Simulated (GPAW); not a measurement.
Computed results, one entry a study.

**WS2 (Tungstenite): one start, several treatments of the self-energy**

The structure is trigonal, space group R3m (No. 160). The conventional cell has a = 3.158 Å, b = 3.158 Å, c = 18.490 Å, α = 90.00°, β = 90.00°, γ = 120.00°. W has 6 S at 2.39 to 2.42 Å nearest. S has 3 W at 2.39 Å nearest. Nearest to S lie 3 W at 2.42 Å. Farther neighbours and most contacts between anions are not listed.

```xyz
3
Lattice="1.5790 0.9116 6.1633 -1.5790 0.9116 6.1633 0.0000 -1.8233 6.1633" Properties=species:S:1:pos:R:3 pbc="T T T"
W     0.0000    0.0000    0.0000
S     0.0000    0.0000    4.6170
S     0.0000    0.0000    7.7473
```

| Quantity | Value |
| --- | --- |
| method | DFT, LDA, plane waves, PAW (and 3 further levels or steps) |
| program | GPAW 26.7.0 |
| settings of one run | cutoff 450 eV, GPAW PAW setups 1.2.1 data release, 4×4×4 k-mesh, nbands 189 |
| cost | 6 runs, 5.7 min in all on 4 MPI ranks of Arm Neoverse V2, shared host (the runs of this entry) |
| notes | The cell and positions come from the Crystallography Open Database and are kept as given unless a step says otherwise. Limits: no spin-orbit coupling. Bands and cutoff are finite, so the gap is not at the basis limit. The miss can reach some tenths of an eV and take either sign; the mesh is an error of its own. |
| G0W0, Godby-Needs plasmon pole | 1.767 eV |
| one-shot HSE06 | 1.842 eV |
| G0W0, extrapolated in the cutoff | 1.853 eV |
| one-shot PBE0 | 2.522 eV |
| G0W0, full frequency, Hilbert transform | 1.752 eV |
| known limits | not at the basis limit; no spin-orbit coupling |

One-shot HSE06: +0.075 eV against G0W0, Godby-Needs plasmon pole. G0W0, extrapolated in the cutoff: +0.086 eV against G0W0, Godby-Needs plasmon pole, at other bands or cutoff, so not like for like.

[Paths, hosts, dates, memory and timing lines, banners, echoed tables and standing remarks are left out of the program output.]

[Logs are printed without paths, hosts, clocks, repeated set-up lines and the standing remarks that a program may print on its own settings, such as how far it seeks lower states.]

[Runs of the session that timed out or met a known fault of the program may be left out.]

[Hosts, paths, dates, database ids (printed as entryN), source tags and the programs' standing remarks are cut or masked in the printed files.]
